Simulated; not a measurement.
# Li2O (Fm-3m): from the cell to its phonons, part 2 of 3

Aim: the vibrations of Li2O (Fm-3m), their spectra, and whether the structure is stable.

DFT r2SCAN, scalar-relativistic, plane waves, PAW; PAW set soft_1.

So far. Step 3 (Tight relaxation): The forces vanish by symmetry and the pressure is 0.006 GPa, within the tolerances set. The cell now holds 7.96 Å³/atom. The relaxed cell has a = 4.571 Å (conventional setting).

### Step 4. Zone-centre response

The zone centre comes first: it holds the modes that light can see, as far as symmetry allows. The response to a homogeneous field gives the Born charges and the dielectric tensor.

Contents of input.yaml:

```yaml
crystal:
  lattice:
    - [0.0, 2.2853788618, 2.2853788618]
    - [2.2853788618, 0.0, 2.2853788618]
    - [2.2853788618, 2.2853788618, 0.0]
  atoms:
    - { symbol: Li, position: [0.25, 0.25, 0.25] }
    - { symbol: Li, position: [0.75, 0.75, 0.75] }
    - { symbol: O, position: [0.0, 0.0, 0.0] }
kpoints:
  mp_grid: { grid: [8, 8, 8] }
hamiltonian:
  xc: r2scan
  pseudopotentials: { kind: paw, paw: { folder: soft_1 } }
scf:
  occupations: { method: fixed }
output:
  eigenvalues: true
phonons:
  method: dfpt
  dielectric: true
  rigid_motions: translations
```

Run with:

```console
$ dft run input.yaml --threads 4 --pin off --max-ram 10240MiB --backend cpu --events-out ev --progress --plain --runs-dir out
```

Numbers of over 12 decimals in the logs are rounded to 6 here.

Output:

```text
[...]
Crystal: 3 atoms, lattice volume = 23.873 Å³
Basis set: ecut = 500 eV, 609 PW (Γ), exchange–correlation on 240×240×240 points (1000 copies of the dense FFT grid, shifted against one another)
Bands: 10, of which v1, the nominal top of the filled ones, is band 6 counted from 1 (5 counted from 0)
Symmetry: 48 space group operations
k-points: 95 of 512 (irreducible under 4 space group operations, time reversal used)
[...]
SCF iter   1: F=—  HF=-981.667524 eV  |F-HF|=—  |Δ(HF+E_count)|=         —  Δρ=5.39e-2  dr2=5.28e-1  dr2_τ=7.50e-2  ethr=3.10e-3  ⟨swp⟩=4.0  Hψ=5097  notcnv=0  defer=145
[...]
SCF iter   8: F=-982.200632 eV  HF=-982.200632 eV  |F-HF|=4.43e-12  |Δ(HF+E_count)|=  1.64e-10  Δρ=2.67e-7  dr2=1.15e-11  dr2_τ=9.94e-13  ethr=1.00e-12  ⟨swp⟩=5.8  Hψ=4599  notcnv=0
the search or the solves at the SCF's close seem to have found levels that the self-consistency loop had missed (the run counts 3). By its estimate they hold under 1e-12 electrons; where the run keeps them, the occupations were computed again with them
SCF 1 converged in 8 iterations: F = -982.200632 eV  dr2 = 1.15e-11
[...]
DFPT response loops at Γ: preconditioner auto → none (the input reference at scf.mixing.eps_inf says where Resta's filter doesn't serve); β = 0.50; Broyden in place of MSR1
SCF converged after 8 iterations
Free energy (F): -982.200632 eV
[...]
Internal energy: -982.200632 eV  (E = F + TS)
E sigma→0 (E₀):  -982.200632 eV
Fermi energy:    2.691770 eV
[...]
--- Band table (eV; the first three rows and the last of 95) ---
[...]
--- Phonons (Γ-DFPT): 2 representative perturbations + reference, on 95 of 512 k-points (Σ response iterations 10) ---
  k mesh reduced under 4 symmetry operations, with k and −k counted as one. Each operation leaves every solved perturbation unchanged. A smaller set is not considered because the functional reads the kinetic-energy density
  ASR residual: 1.669e-4 → 0.000e0 eV/Å²; symmetrization residual: 3.679e-7 eV/Å²
  ASR residual per site (eV/Å²): 4.31e-6 4.31e-6 1.67e-4
  Γ frequencies (cm⁻¹): 0.00 0.00 0.00 461.03 461.03 461.03 547.04 547.04 547.04
  ε∞ (high-frequency dielectric tensor):
        2.734504    -0.000000     0.000000
        0.000000     2.734504     0.000000
       -0.000000     0.000000     2.734504
  ε⁰ (static dielectric tensor: ions relaxed, cell fixed):
        6.947696    -0.000000    -0.000000
       -0.000000     6.947696    -0.000000
       -0.000000    -0.000000     6.947696
  ε⁰ − ε∞ (ionic part):
        4.213192    -0.000000    -0.000000
       -0.000000     4.213192    -0.000000
       -0.000000    -0.000000     4.213192
  softest optical mode at Γ: 461.03 cm⁻¹; the repairs (sum rule, projections) moved no ω² at Γ by more than (1.72 cm⁻¹)²
  Born effective charges Z* (e; rows j = field, columns β = displacement):
    site 0:
         0.89848    0.00000    0.00000
        -0.00000    0.89848    0.00000
        -0.00000   -0.00000    0.89848
    site 1:
         0.89848    0.00000    0.00000
        -0.00000    0.89848   -0.00000
         0.00000   -0.00000    0.89848
    site 2:
        -1.79695   -0.00000   -0.00000
         0.00000   -1.79695   -0.00000
         0.00000    0.00000   -1.79695
  Z* charge neutrality: 3.904e-5 e pre-enforcement
  k-mesh period / interband length: 25.9 Å / 1.04 Å = 24.94 at k = (0.0000, 0.0000, 0.0000), direct gap 6.225 eV — 14 or more, which is no proof of convergence
  optical modes at Γ without the LO–TO term, one row a degenerate level:
      ω (cm⁻¹)  modes    IR ((D/Å)²/amu)
        461.03      3            30.0705
        547.04      3             0.0000
  optical modes at Γ + LO–TO along q̂ = [1.0000, 0.0000, 0.0000]:
      ω (cm⁻¹)  modes    IR ((D/Å)²/amu)
        461.03      2            20.0470
        547.04      3             0.0000
        734.87      1            10.0235
  optical modes at Γ + LO–TO along q̂ = [0.0000, 1.0000, 0.0000]:
      ω (cm⁻¹)  modes    IR ((D/Å)²/amu)
        461.03      2            20.0470
        547.04      3             0.0000
        734.87      1            10.0235
  optical modes at Γ + LO–TO along q̂ = [0.0000, 0.0000, 1.0000]:
      ω (cm⁻¹)  modes    IR ((D/Å)²/amu)
        461.03      2            20.0470
        547.04      3             0.0000
        734.87      1            10.0235
```

Run time: 15 s. Hardware: 4 threads of Arm Neoverse V1, shared host; peak memory 3.1 GiB; 56 s of CPU time.

In the SCF lines HF is the Harris–Foulkes energy and dr2 the Hartree energy of the density residual, in eV; the loop may stop once dr2 is under the threshold and the program's other checks hold. Hψ counts applications of the Hamiltonian.

Numbers from this step:

| Quantity | Value |
| --- | --- |
| sum-rule residual before enforcement | 1.67e-4 eV/Å² |
| miss of the charge sum rule | 3.90e-5 e |
| point group | m-3m |
| highest optical mode at the zone centre (no LO-TO term) | 547.0 cm⁻¹ |
| lowest optical zone-centre mode | 461.0 cm⁻¹ |
| mean high-frequency dielectric constant | 2.735 |
| largest Born charge (third of the trace) | -1.797 e |
| mean static dielectric constant | 6.948 |
| top of the zone-centre spectrum with the field | 734.9 cm⁻¹ |

Without the LO-TO term. Patterns of degenerate modes are one choice out of their space. Modes at Γ, with each element's share of the kinetic energy:

```tsv
mode	frequency (cm⁻¹)	symmetry	Li %	O %
1	0.0	acoustic	46	54
2	0.0	acoustic	46	54
3	0.0	acoustic	46	54
4	461.0	T1u	54	46
5	461.0	T1u	54	46
6	461.0	T1u	54	46
7	547.0	T2g	100	0
8	547.0	T2g	100	0
9	547.0	T2g	100	0
```

Displacements in mode 5 (461.0 cm⁻¹), the largest set to 1:
```
Li1  0.00  0.51 -1.00
Li2  0.00  0.51 -1.00
O3   0.00 -0.44  0.87
```

Displacements in mode 8 (547.0 cm⁻¹), the largest set to 1:
```
Li1  0.00  1.00 -0.91
Li2  0.00 -1.00  0.91
O3   0.00  0.00  0.00
```

Optical modes at the zone centre, without and with the macroscopic field of the longitudinal modes; each column is sorted by frequency, so a row need not hold one and the same mode. Modes with and without the field, by row:

```tsv
rank among optical modes	no field (cm⁻¹)	q along (1, 0, 0) (cm⁻¹)
1	461	461
2	461	461
3	461	547
4	547	547
5	547	547
6	547	734.9
```

Born charge (rows field, columns displacement) (e), principal values of the symmetric part by kind of site:

```tsv
atom	atoms with these values	low	middle	high	mean
Li1	2	0.90	0.90	0.90	0.90
O3	1	-1.80	-1.80	-1.80	-1.80
```

In full for O3:

```
-1.80  0.00  0.00
 0.00 -1.80  0.00
 0.00  0.00 -1.80
```

High-frequency dielectric tensor:

```
2.73 0.00 0.00
0.00 2.73 0.00
0.00 0.00 2.73
```

Static dielectric tensor (ions relaxed, fixed cell):

```
6.95 0.00 0.00
0.00 6.95 0.00
0.00 0.00 6.95
```

Transverse modes. Infrared lines, with heights relative to the strongest:

```tsv
position (cm⁻¹)	label	relative intensity
461	T1u	100
547	T2g	0.0
```

Before it was imposed, the acoustic sum rule was missed by 1.7e-4 eV/Å² and the charge sum rule by 3.9e-5 e. Small misses are needed for a sound result but don't prove that mesh and cutoff are converged. The lowest optical mode is real, 461 cm⁻¹.

### Step 5. The dispersion

Stability and thermal properties need the whole zone. Linear response on a 4×4×4 q mesh gives force constants as far as a supercell of that size would, and the tensors from the zone-centre run are typed in so that the long-range dipole term is interpolated apart.

input.yaml, the sections that differ from step 4:

```yaml
phonons:
  method: dfpt
  qmesh: [4, 4, 4]
  temperatures: { t_max: 1000, t_step: 50 }
  qpath:
    path:
      - [[0.0, 0.0, 0.0], [0.5, 0.0, 0.5], [0.625, 0.25, 0.625]]
      - [[0.375, 0.375, 0.75], [0.0, 0.0, 0.0], [0.5, 0.5, 0.5], [0.5, 0.25, 0.75], [0.5, 0.0, 0.5]]
    npoints: 10
  non_analytic_term:
    high_frequency_dielectric_tensor: [[2.7345, 0.0, 0.0], [0.0, 2.7345, 0.0], [0.0, 0.0, 2.7345]]
    born_effective_charges:
      - { species: Li, tensor: [[0.8985, 0.0, 0.0], [0.0, 0.8985, 0.0], [0.0, 0.0, 0.8985]] }
      - { species: Li, tensor: [[0.8985, 0.0, 0.0], [0.0, 0.8985, 0.0], [0.0, 0.0, 0.8985]] }
      - { species: O, tensor: [[-1.797, 0.0, 0.0], [0.0, -1.797, 0.0], [0.0, 0.0, -1.797]] }
    source: "zone-centre run at this cell"
# crystal, kpoints, hamiltonian, scf, output: as in step 4
```

Output:

```text
Warning: phonons: the dynamical matrix that this run interpolates holds no multipole term above the dipole-dipole one, and a site of this crystal is no centre of inversion, so its interpolated transverse optical and acoustic branches and sound speeds can stay off near Gamma, and the density of states and the thermodynamics with them. What a run solves at a wave vector of phonons.qpoints, Gamma apart, where the deck admits one, is free of this, and under fd what a larger phonons.supercell samples
[...]
Crystal: 3 atoms, lattice volume = 23.873 Å³
Basis set: ecut = 500 eV, 609 PW (Γ), exchange–correlation on 240×240×240 points (1000 copies of the dense FFT grid, shifted against one another)
Bands: 10, of which v1, the nominal top of the filled ones, is band 6 counted from 1 (5 counted from 0)
Symmetry: 48 space group operations
k-points: 95 of 512 (irreducible under 4 space group operations, time reversal used)
[...]
SCF iter   1: F=—  HF=-981.667524 eV  |F-HF|=—  |Δ(HF+E_count)|=         —  Δρ=5.39e-2  dr2=5.28e-1  dr2_τ=7.50e-2  ethr=3.10e-3  ⟨swp⟩=4.0  Hψ=5097  notcnv=0  defer=145
[...]
SCF iter   9: F=-982.200632 eV  HF=-982.200632 eV  |F-HF|=1.14e-13  |Δ(HF+E_count)|=  1.36e-12  Δρ=1.03e-8  dr2=2.65e-14  dr2_τ=9.07e-16  ethr=1.00e-12  ⟨swp⟩=4.8  Hψ=4016  notcnv=0
[...]
SCF 1 converged in 9 iterations: F = -982.200632 eV  dr2 = 2.65e-14
[...]
NSCF: frozen V_eff on 29 k-points
[...]
SCF converged after 9 iterations
Free energy (F): -982.200632 eV
[...]
Internal energy: -982.200632 eV  (E = F + TS)
E sigma→0 (E₀):  -982.200632 eV
Fermi energy:    2.691774 eV
[...]
--- Band table (eV; the first three rows and the last of 95) ---
[...]
ASR residual: 1.066e-5 → 0.000e0 eV/Å²; symmetrization residual: 3.621e-7 eV/Å²
  ASR residual per site (eV/Å²): 1.89e-6 1.89e-6 1.07e-5
  Γ frequencies (cm⁻¹): 0.00 0.00 0.00 461.03 461.03 461.03 547.04 547.04 547.04
--- Phonons (arbitrary-q DFPT): 8 irreducible q on the 4×4×4 mesh ---
  q = [0.0000, 0.0000, 0.0000] (star 1, of the zone-centre solve; hermiticity 1.25e-7, symmetrization 2.58e-14): -0.00 -0.00 -0.00 461.03 461.03 461.03 547.04 547.04 547.04
  q = [0.0000, 0.0000, 0.2500] (star 8, 2 solved perturbations on 288 of 512 k-point pairs; hermiticity 4.08e-7, symmetrization 1.73e-13): 191.33 191.33 273.07 461.74 461.74 525.18 525.18 547.31 691.54
[...]
q = [0.0000, 0.2500, 0.2500] (star 6, 4 solved perturbations in 528 linear systems a pass and spin channel, the states on 164 of 512 k-point pairs; hermiticity 2.38e-7, symmetrization 1.65e-14): 187.99 187.99 339.46 426.18 431.87 431.87 575.57 575.57 738.43
[...]
sum rule: each row above includes the acoustic sum rule's correction from the zone centre's row sums; it moved no ω² by more than (0.43 cm⁻¹)²
  mesh force constants: q→R imaginary residual 4.02e-18; ASR residual 1.066e-5 → 0.000e0 eV/Å²; symmetrization residual 8.882e-15 eV/Å²
  interpolated dispersion: 63 rows × 9 modes
  density of states and harmonic sums: on the 24×24×24 q-mesh, interpolated from the force constants of a 4×4×4 supercell (with the dipole–dipole term of supplied tensors)
  largest difference from the sums on the solved wave vectors: F 8.66e-3 eV, S 1.28e-5 and C_V 3.95e-6 eV/K
  zero-point energy: 0.248946 eV/cell   skipped modes (ω ≤ 0): 3   left out of the sums: 2.41e-5 of the cell's modes: C_V's classical limit lies that fraction below 3 k_B per atom; for a crystal, a wire or a layer, F and S can be off by more, and a phonons.interpolated_qmesh denser along its periods is the remedy for the sampling
```

It took 2.6 min on 4 threads; peak memory 4.2 GiB.

This step gave:

* sum-rule residual before enforcement: 1.07e-5 eV/Å²
* lowest frequency on the path: 0 cm⁻¹
* highest frequency on the path or at a solved wavevector: 745.7 cm⁻¹
* mean frequency: 446.2 cm⁻¹
* Debye temperature (second moment): 869 K
* logarithmic mean frequency: 421.2 cm⁻¹
* lowest mode on the q mesh (acoustic modes at Γ apart): 188.0 cm⁻¹
* zero-point energy per atom: 82.98 meV
* heat capacity at 300 K: 17.16 J/(mol atoms K)
* vibrational entropy at 300 K: 11.91 J/(mol atoms K)

Frequencies (cm⁻¹) solved at each irreducible wavevector; negative means imaginary. Frequencies by wavevector, by row:

```tsv
q in reciprocal lattice units	star	mode 1	mode 2	mode 3	mode 4	mode 5	mode 6	mode 7	mode 8	mode 9
0 0 0	1	0	0	0	461	461	461	547	547	547
0 0 0.25	8	191.3	191.3	273.1	461.7	461.7	525.2	525.2	547.3	691.5
0 0 -0.5	4	287.1	287.1	421	467.3	467.3	488.2	488.2	586	586.6
0 0.25 0.25	6	188	188	339.5	426.2	431.9	431.9	575.6	575.6	738.4
0 0.25 -0.5	24	295	320.9	336.2	399.3	403.5	467.3	565.9	592.7	691.5
0 0.25 -0.25	12	242.9	298.5	390.5	429.2	435.1	468.4	511.3	610.2	661.5
0 -0.5 -0.5	3	249.3	292.2	292.2	379.5	379.5	482.1	602.6	602.6	745.7
0.25 -0.5 -0.25	6	267.2	275.9	387.3	434.9	434.9	476.4	476.4	657.2	676.8
```

Interpolated from a 4×4×4 q mesh, with the LO-TO term (at Γ the limit along the path; where Γ stands inside the path, tables give the limit on arrival). Phonon branches along the path, in cm⁻¹:

```tsv
point	branch 1	branch 2	branch 3	branch 4	branch 5	branch 6	branch 7	branch 8	branch 9
Γ	0	0	0	461	461	547	547	547	735
halfway	188	188	340	426	432	432	576	576	738
X	249	292	292	380	380	482	603	603	746
halfway	253	305	311	374	394	476	595	602	733
U	260	340	357	360	421	461	574	603	702
jump to K	260	340	357	360	421	461	574	603	702
halfway	200	244	323	433	480	488	507	586	687
Γ	0	0	0	461	461	547	547	547	735
halfway	191	191	273	462	462	525	525	547	692
L	287	287	421	467	467	488	488	586	587
halfway	309	319	357	398	448	483	508	622	649
W	267	276	387	435	435	476	476	657	677
halfway	256	286	355	383	397	470	569	619	722
X	249	292	292	380	380	482	603	603	746
```

The phonon branches as a text plot (rows in cm⁻¹):

```
    730 |****************         *********                   ***
    699 |                **     **         **               **
    668 |                  *****             **        *****
    637 |                                      *     ****  ***
    606 |        ***************                * ****        ***
    575 |   *****       ***     ****            ***           *
    544 |***               **     **************            **
    513 |  **                *******        ****   *****   *
    482 |    **     *****      *****            ***********   ***
    451 |******   **     ******* ***************  ******** ***
    419 |      ***      *********               *****  ******
    388 |       * ******   ****                *    ***  ********
    357 |               ****   *              *      ****
    326 |      * *     **** *   *            *      ***       *
    295 |    **   ******     **                 *********   *****
    264 |         ************** *          *  *         ********
    233 |   *   **             **          * **
    202 |      *                ****        *
    171 |                        ***      **
    140 |  * **                   ***
    109 |   *                       *    **
     78 | **                        **   *
     47 | *                          *  *
     16 |*                            **
         Γ           X  U|K            Γ         L        W     X
```

(Part 2 of 3 ends here.)

[Logs are printed without paths, hosts, clocks, repeated set-up lines and the standing remarks that a program may print on its own settings, such as how far it seeks lower states.]

[Hosts, paths, dates, database ids (printed as entryN), source tags and the programs' standing remarks are cut or masked in the printed files.]
